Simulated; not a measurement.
## The (100) face of hcp Zr (12-atom slab): surface electronic structure

Wanted: the bands by layer, the work function or ionisation potential, and valence spectra of the (100) face of hcp Zr (12-atom slab).

Method: DFT, PBEsol, plane-wave PAW, default files, scalar-relativistic.

### 1. Set-up

Symmetry: P6_3/mmc, No. 194, hexagonal system. Conventional cell: a = 3.232 Å, b = 3.232 Å, c = 5.147 Å, α = 90.00°, β = 90.00°, γ = 120.00°. Nearest to Zr lie 12 Zr at 3.18 to 3.23 Å.

### 2. The crystal that the slab is cut from

The crystal itself, as given and without relaxation, is the reference for what the surface changes.

input.yaml reads:

```yaml
crystal:
  lattice:
    - [3.232, 0.0, 0.0]
    - [-1.616, 2.798994105, 0.0]
    - [0.0, 0.0, 5.147]
  atoms:
    - { symbol: Zr, position: [0.6666666667, 0.3333333333, 0.75] }
    - { symbol: Zr, position: [0.3333333333, 0.6666666667, 0.25] }
kpoints:
  mp_grid: { grid: [12, 12, 6] }
scf:
  occupations: { method: fermi_dirac, width: 0.05 }
  n_extra_bands: 4
hamiltonian:
  xc: pbesol
  pseudopotentials: { kind: paw }
output:
  forces: true
  stress: true
```

Run with:

```
> dft run input.yaml --threads 4 --pin off --max-ram 12288MiB --backend cpu --events-out ev --progress --plain --runs-dir out
```

Numbers of over 12 decimals in the logs are rounded to 6 here.

The program printed:

```text
scf.n_extra_bands = 4 over 12 filled bands (N_el = 24.0): the run solves 16 bands
Engine: dft, x86_64-unknown-linux-gnu
Pseudopotentials: kind: paw
Pseudopotential: Zr, paw, valence charge 12, recommended cutoff 420 eV (normal), Zr.paw
Functional definition: PBEsol
  exchange = pbesol_x
  correlation = pbesol_c
Crystal: 2 atoms, lattice volume = 46.562 Å³
Basis set: ecut = 420 eV, 929 PW (Γ), exchange–correlation on 48×48×72 points (8 copies of the dense FFT grid, shifted against one another)
Bands: 16, of which v1, the nominal top of the filled ones, is band 12 counted from 1 (11 counted from 0)
Symmetry: 24 space group operations
Space group: P63/mmc (ITA 194), of the structure as read, at distance tolerance 3.6e-5 Å
k-points: 76 of 864
Non-local potential: Zr, projectors of the file, l = 0: 3, l = 1: 2, l = 2: 2, l = 3: 2
PAW form: soft (Blöchl's): semilocal exchange-correlation on the pseudo side does not see the compensation charge
PAW frozen core: Zr, regenerated for the run's functional, and the local potential with it (the file was generated under x = pbe(κ = 0.804, μ = 0.219515), c = pbe(β = 0.066725))
PAW one-centre angular grid: Zr, 590 points (default); XC on 64 Gauss nodes
Initial density: superposition of atomic densities (neutral atoms: chi_scale 0, normalization atom), corrected by the library's trained network
Initial wavefunctions: pseudopotential atomic-orbital guess
Functional: x = pbesol(κ = 0.804, μ = 0.123457), c = pbesol(β = 0.046)
SCF iter   1: F=—  HF=-8257.261651 eV  |F-HF|=—  |Δ(HF+E_count)|=         —  Δρ=3.48e-3  dr2=2.43e-3  ethr=1.77e-3  ⟨swp⟩=4.8  Hψ=5181  notcnv=0
preconditioner: auto → Kerker (q_TF=auto, 2.443 Å⁻¹)  [metal: Δε(μ)=0.009 eV  Ē_g=3.149 eV  σ=0.050 eV  W_gap=0.04  n_scr=10 (ndim 8)  ℏωp=15.4 eV  f_vac=0.000  D(μ)=2.08/eV (n_scr^D=22)]
SCF iter   2: F=—  HF=-8257.260253 eV  |F-HF|=—  |Δ(HF+E_count)|=   1.40e-3  Δρ=2.00e-3  dr2=7.61e-4  ethr=1.01e-5  ⟨swp⟩=2.8  Hψ=2640  notcnv=0
SCF iter   3: F=—  HF=-8257.260310 eV  |F-HF|=—  |Δ(HF+E_count)|=   5.66e-5  Δρ=2.03e-4  dr2=1.52e-5  ethr=3.17e-6  ⟨swp⟩=2.6  Hψ=1909  notcnv=0
SCF iter   4: F=—  HF=-8257.260304 eV  |F-HF|=—  |Δ(HF+E_count)|=   5.69e-6  Δρ=6.82e-5  dr2=1.55e-6  ethr=6.34e-8  ⟨swp⟩=2.7  Hψ=1962  notcnv=0
iter 5 did not close the SCF: its close was put off for the readings that it lacked (scf_convergence_deferred on its scf_iter line)
SCF iter   5: F=-8257.260304 eV  HF=-8257.260304 eV  |F-HF|=7.77e-9  |Δ(HF+E_count)|=   2.18e-7  Δρ=9.33e-6  dr2=3.45e-8  ethr=6.45e-9  ⟨swp⟩=3.0  Hψ=2161  notcnv=0
SCF iter   6: F=-8257.260304 eV  HF=-8257.260304 eV  |F-HF|=6.78e-10  |Δ(HF+E_count)|=   3.00e-9  Δρ=2.19e-6  dr2=1.56e-9  ethr=1.44e-10  ⟨swp⟩=2.0  Hψ=3672  notcnv=0
SCF 1 converged in 6 iterations: F = -8257.260304 eV  dr2 = 1.56e-9
  greatest PAW one-centre occupation: 0.997 electrons in one spin orbital (limit 2), on the Zr atom at site 1 (counted from 0), in its partial waves of l = 0
SCF converged after 6 iterations
Free energy (F): -8257.260304 eV
Harris-Foulkes:  -8257.260304 eV  (|F-HF|=6.78e-10)
Internal energy: -8257.242645 eV  (E = F + TS)
E sigma→0 (E₀):  -8257.251474 eV
Entropy (-TS):   -0.017659 eV (-8.829 meV/atom)
Fermi energy:    13.869296 eV
--- Per-component energies (eV) ---
  E_band       = -195.618677
  E_kinetic    = 664.716360
  E_local      = -1256.476801  (includes V_loc(G=0)·N_el)
  E_nonlocal   = 164.441928
  E_hartree    = 387.488184
  E_xc         = -320.149309
  E_vxc        = -379.664364  (∫ρ·V_xc dr)
  E_paw        = -5800.448596  (= ΣΔE_a)
  E_vpaw       = -163.611355  (= ΣTr[D̂ρ^β])
  E_aug_tail   = 0.000047  (compensation charges beyond the density's cutoff)
  E_ewald      = -2097.145899
  E_core_change = 0.331441  (= ΣΔE_core)
  E_smearing   = -0.017659  (= −TS)
  E_closure    = 0.000000  (closes the sum)
  Σ components = -8257.260304   (vs F -8257.260304, Δ=0.00e0)
--- Forces (eV/Å), atoms counted from 1 ---
  atom   1  Zr    -0.00000000    -0.00000000     0.00000000
  atom   2  Zr    -0.00000000     0.00000000     0.00000000
  max |Σ_I F_I| component: 5.55e-17 eV/Å
--- Stress (GPa, compression-positive) ---
       -3.358940      -0.000000       0.000000
        0.000000      -3.358940       0.000000
        0.000000       0.000000      -3.023680
  P = ⅓ Tr σ = -3.2472 GPa (-32.472 kbar)
```

The job ended after 0.97 s (4 threads of Intel Xeon 6975P-C (Granite Rapids), shared host; peak memory 0.42 GiB; 2.8 s of CPU time).

Numbers from this step:

| Property | Result |
| --- | --- |
| free energy | -8257.2603 eV |
| energy at zero smearing | -8257.2515 eV |
| smearing term TS | 0.01766 eV |
| Fermi energy | 13.87 eV |
| symmetry operations | 24 |
| pressure | -3.247 GPa |

At this lattice the functional leaves a pressure of -3.2 GPa, which narrows the bands against the functional's own equilibrium.

The run ends at a pressure of -3.25 GPa.

### 3. Relaxing the atoms

System of this step: Zr. The cell holds 12 atoms: 12 Zr. Its edges and angles: a = 3.232 Å, b = 5.147 Å, c = 27.928 Å, α = 90.0°, β = 90.0°, γ = 90.0°. It derives from Zr. How the cell was made: stoichiometric; both faces alike. Regions: L1, 1 atom (1 Zr); L2, 1 atom (1 Zr); L3, 1 atom (1 Zr); mid, 2 atoms (2 Zr); rest, 7 atoms (7 Zr). Vacuum lies along c.

The cut or typed positions aren't at rest, and spectra shift with geometry, so the relaxation comes first. 4 atoms are held to stand for the bulk.

input.yaml reads:

```yaml
crystal:
  lattice:
    - [3.232, 0.0, 0.0]
    - [0.0, 5.147, 0.0]
    - [0.0, 0.0, 27.9279685601]
  atoms:
    - { symbol: Zr, position: [1.0, 0.25, 0.767258403] }
    - { symbol: Zr, position: [0.5, 0.75, 0.733851103] }
    - { symbol: Zr, position: [0.5, 0.25, 0.667036502] }
    - { symbol: Zr, position: [1.0, 0.75, 0.633629202] }
    - { symbol: Zr, position: [1.0, 0.25, 0.566814601] }
    - { symbol: Zr, position: [0.5, 0.75, 0.5334073] }
    - { symbol: Zr, position: [0.5, 0.25, 0.4665927] }
    - { symbol: Zr, position: [1.0, 0.75, 0.433185399] }
    - { symbol: Zr, position: [1.0, 0.25, 0.366370798] }
    - { symbol: Zr, position: [0.5, 0.75, 0.332963498] }
    - { symbol: Zr, position: [0.5, 0.25, 0.266148897] }
    - { symbol: Zr, position: [1.0, 0.75, 0.232741597] }
kpoints:
  mp_grid: { grid: [10, 6, 1] }
scf:
  occupations: { method: fermi_dirac, width: 0.05 }
  n_extra_bands: 11
hamiltonian:
  xc: pbesol
  pseudopotentials: { kind: paw }
output:
  forces: true
  write_potential: true
  volumetric_format: []
relax:
  f_tol: 0.03
  max_steps: 45
  constraints: [{ sites: [4, 5, 6, 7] }]
```

The program printed:

```text
[...]
Crystal: 12 atoms, lattice volume = 464.585 Å³
Basis set: ecut = 420 eV, 9083 PW (Γ), exchange–correlation on 48×72×384 points (8 copies of the dense FFT grid, shifted against one another)
Bands: 83, of which v1, the nominal top of the filled ones, is band 72 counted from 1 (71 counted from 0)
Symmetry: 8 space group operations
[...]
k-points: 24 of 60
[...]
SCF iter   1: F=—  HF=-49539.657117 eV  |F-HF|=—  |Δ(HF+E_count)|=         —  Δρ=3.64e-3  dr2=3.07e-1  ethr=1.77e-3  ⟨swp⟩=8.8  Hψ=8887  notcnv=0
[...]
SCF iter   6: F=-49539.670695 eV  HF=-49539.670700 eV  |F-HF|=5.46e-6  |Δ(HF+E_count)|=   1.33e-6  Δρ=1.86e-5  dr2=7.02e-6  ethr=1.56e-8  ⟨swp⟩=13.5  Hψ=20492  notcnv=0
SCF 1 converged in 6 iterations: F = -49539.670695 eV  dr2 = 7.02e-6
[...]
relax step   1: F+E_penalty+E_count = -49539.67069460 eV  Δ(F+E_penalty+E_count) = +0.000e0 eV  max|allowed force component| = 6.432e-1 eV/Å  Δτ_max = 0.0000 Å  (6 SCF iters, dr2 threshold 2.25e-5 eV, accepted)
[...]
iter 1 solved again at ethr=1.45e-3 eV; its pass at ethr=3.10e-3 eV (dr2=2.09e0 eV) is discarded
[...]
SCF iter   7: F=-49539.828154 eV  HF=-49539.828162 eV  |F-HF|=8.19e-6  |Δ(HF+E_count)|=   1.47e-5  Δρ=3.68e-5  dr2=1.70e-5  ethr=1.80e-8  ⟨swp⟩=13.9  Hψ=21274  notcnv=0
SCF 2 converged in 7 iterations: F = -49539.828154 eV  dr2 = 1.70e-5
relax step   2: F+E_penalty+E_count = -49539.82815398 eV  Δ(F+E_penalty+E_count) = -1.575e-1 eV  max|allowed force component| = 2.411e-1 eV/Å  Δτ_max = 0.1947 Å  (7 SCF iters, dr2 threshold 2.59e-5 eV, accepted)
SCF iter   1: F=—  HF=-49540.087098 eV  |F-HF|=—  |Δ(HF+E_count)|=         —  Δρ=9.33e-3  dr2=1.03e1  ethr=3.10e-3  ⟨swp⟩=4.4  Hψ=4253  notcnv=0
[...]
SCF iter   8: F=-49539.855885 eV  HF=-49539.855885 eV  |F-HF|=1.70e-7  |Δ(HF+E_count)|=   1.06e-6  Δρ=8.19e-6  dr2=4.03e-7  ethr=2.52e-9  ⟨swp⟩=13.0  Hψ=17381  notcnv=0
SCF 3 converged in 8 iterations: F = -49539.855885 eV  dr2 = 4.03e-7
relax step   3: F+E_penalty+E_count = -49539.85588477 eV  Δ(F+E_penalty+E_count) = -2.773e-2 eV  max|allowed force component| = 1.152e-1 eV/Å  Δτ_max = 0.1523 Å  (8 SCF iters, dr2 threshold 3.63e-6 eV, accepted)
[...]
relax step   4: F+E_penalty+E_count = -49539.86098285 eV  Δ(F+E_penalty+E_count) = -5.098e-3 eV  max|allowed force component| = 2.993e-3 eV/Å  Δτ_max = 0.0432 Å  (7 SCF iters, dr2 threshold 1.86e-6 eV, accepted)
[...]
SCF iter   3: F=-49539.860983 eV  HF=-49539.860983 eV  |F-HF|=1.29e-8  |Δ(HF+E_count)|=   2.03e-8  Δρ=1.72e-6  dr2=2.84e-8  ethr=6.94e-11  ⟨swp⟩=8.7  Hψ=14904  notcnv=0
SCF 5 converged in 3 iterations: F = -49539.860983 eV  dr2 = 2.84e-8
relax step   5: F+E_penalty+E_count = -49539.86098304 eV  Δ(F+E_penalty+E_count) = -1.888e-7 eV  max|allowed force component| = 2.981e-3 eV/Å  Δτ_max = 0.0000 Å  (3 SCF iters, accepted)
NSCF: frozen V_eff on 24 k-points
the band table was solved once a step of the walk had ended and its energy, with any forces and stress, was formed, with the checks that follow a solve (8419 applications of the Hamiltonian). They found nothing against the state; the energy, forces and stress were not computed again (output.eigenvalues in the input reference)
WARN: The output density's exchange-correlation potential varies sharply where the density is thin. Do not read a vacuum level from v_tot or v_xc, or from such a field of the output density. On a cell that repeats whose density bears no net charge and no dipole along the vacuum's axis use v_es (v_loc + v_h of the components); under efield.dipole_correction with no amplitude use v_es + v_field, which holds any externa [...]
SCF converged after 3 iterations
Free energy (F): -49539.860983 eV
[...]
Internal energy: -49539.736495 eV  (E = F + TS)
E sigma→0 (E₀):  -49539.798739 eV
Entropy (-TS):   -0.124488 eV (-10.374 meV/atom)
Fermi energy:    6.843834 eV
[...]
--- Forces (eV/Å), atoms counted from 1 ---
  atom   1  Zr     0.00000000     0.00000000     0.00124774
  atom   2  Zr     0.00000000     0.00000000    -0.00298149
  atom   3  Zr     0.00000000     0.00000000    -0.00045313
  atom   4  Zr     0.00000000     0.00000000     0.00256217
  atom   5  Zr     0.00000000     0.00000000    -0.16723866
  atom   6  Zr     0.00000000     0.00000000    -0.07048911
  atom   7  Zr     0.00000000     0.00000000     0.07048911
  atom   8  Zr     0.00000000     0.00000000     0.16723866
  atom   9  Zr     0.00000000     0.00000000    -0.00256217
  atom  10  Zr     0.00000000     0.00000000     0.00045313
  atom  11  Zr     0.00000000     0.00000000     0.00298149
  atom  12  Zr     0.00000000     0.00000000    -0.00124774
  max |Σ_I F_I| component: 2.60e-18 eV/Å
--- Band table (eV; the first three rows and the last of 24) ---
  k-point 0: bands = [... 68 lower, 6.8610, 6.9481, 7.3409, 7.3719, 7.4092, 7.4443, 7.6456, 7.6787, ... 7 higher]
  k-point 1: bands = [... 68 lower, 6.8989, 6.9885, 7.0228, 7.3498, 7.5328, 7.5467, 7.5745, 7.5810, ... 7 higher]
  k-point 2: bands = [... 68 lower, 6.6340, 7.0090, 7.0316, 7.1103, 7.2206, 7.2864, 7.2963, 7.3712, ... 7 higher]
  k-point 23: bands = [... 68 lower, 6.1253, 6.1253, 6.3484, 6.3484, 6.9068, 6.9068, 7.1937, 7.1937, ... 7 higher]
--- Relaxed structure (5 steps of the walk, 5 accepted, 0 SCFs on fresh bases) ---
  F+E_penalty+E_count = -49539.86098304 eV   max|allowed force component| = 2.981e-3 eV/Å
  atoms:
    - { symbol: Zr, position: [1.0, 0.25, 0.757147] }
    - { symbol: Zr, position: [0.5, 0.75, 0.727582] }
    - { symbol: Zr, position: [0.5, 0.25, 0.664616] }
    - { symbol: Zr, position: [1.0, 0.75, 0.631382] }
    - { symbol: Zr, position: [1.0, 0.25, 0.566815] }
    - { symbol: Zr, position: [0.5, 0.75, 0.5334073] }
    - { symbol: Zr, position: [0.5, 0.25, 0.466593] }
    - { symbol: Zr, position: [1.0, 0.75, 0.433185399] }
    - { symbol: Zr, position: [1.0, 0.25, 0.368618] }
    - { symbol: Zr, position: [0.5, 0.75, 0.335384] }
    - { symbol: Zr, position: [0.5, 0.25, 0.272418] }
    - { symbol: Zr, position: [1.0, 0.75, 0.242853] }
```

It took 72 s on 4 threads; peak memory 1.7 GiB.

The steps of the relaxation:

| step | energy less that of the first step (eV) | largest force component (eV/Å) |
| --- | --- | --- |
| 1 | 0.0000 | 0.6432 |
| 2 | -0.1575 | 0.2411 |
| 3 | -0.1852 | 0.1152 |
| 4 | -0.1903 | 0.0030 |
| 5 | -0.1903 | 0.0030 |

The run keeps the 8 symmetry operations that it works with, so distortions that break them were not tested.

The atoms that moved most (Å):

| atom | dx | dy | dz | length |
| --- | --- | --- | --- | --- |
| Zr1 | 0.000 | 0.000 | -0.282 | 0.282 |
| Zr12 | 0.000 | 0.000 | 0.282 | 0.282 |
| Zr11 | 0.000 | 0.000 | 0.175 | 0.175 |
| Zr2 | 0.000 | 0.000 | -0.175 | 0.175 |
| Zr10 | 0.000 | 0.000 | 0.068 | 0.068 |
| Zr3 | 0.000 | 0.000 | -0.068 | 0.068 |
| Zr9 | 0.000 | 0.000 | 0.063 | 0.063 |
| Zr4 | 0.000 | 0.000 | -0.063 | 0.063 |

Final coordinates:

```cif
data_structure
_symmetry_space_group_name_H-M 'P 1'
_symmetry_Int_Tables_number 1
_cell_length_a 3.2320
_cell_length_b 5.1470
_cell_length_c 27.9280
_cell_angle_alpha 90.000
_cell_angle_beta 90.000
_cell_angle_gamma 90.000
_cell_volume 464.58
loop_
_atom_site_label
_atom_site_type_symbol
_atom_site_fract_x
_atom_site_fract_y
_atom_site_fract_z
_atom_site_occupancy
Zr1 Zr 0.00000 0.25000 0.75715 1
Zr2 Zr 0.50000 0.75000 0.72758 1
Zr3 Zr 0.50000 0.25000 0.66462 1
Zr4 Zr 0.00000 0.75000 0.63138 1
Zr5 Zr 0.00000 0.25000 0.56681 1
Zr6 Zr 0.50000 0.75000 0.53341 1
Zr7 Zr 0.50000 0.25000 0.46659 1
Zr8 Zr 0.00000 0.75000 0.43319 1
Zr9 Zr 0.00000 0.25000 0.36862 1
Zr10 Zr 0.50000 0.75000 0.33538 1
Zr11 Zr 0.50000 0.25000 0.27242 1
Zr12 Zr 0.00000 0.75000 0.24285 1
```

This step gave:

```
free energy               : -49539.8610 eV
energy at zero smearing   : -49539.7987 eV
smearing term TS          : 0.1245 eV
Fermi energy              : 6.844 eV
symmetry operations       : 8
work function, upper face : 3.911 eV
work function, lower face : 3.911 eV
```

The relaxation ends 16 meV an atom lower, with a largest force component of 0.0030 eV/Å on the free atoms.

(Part 1 of 3 ends here.)

[Logs are printed without paths, hosts, clocks, repeated set-up lines and the standing remarks that a program may print on its own settings, such as how far it seeks lower states.]

[Hosts, paths, dates, database ids (printed as entryN), source tags and the programs' standing remarks are cut or masked in the printed files.]

[Maps of the electrostatic potential energy from the program leave out the sawtooth potential of an applied field or a dipole correction, so their vacuum need not be flat; work functions include it.]
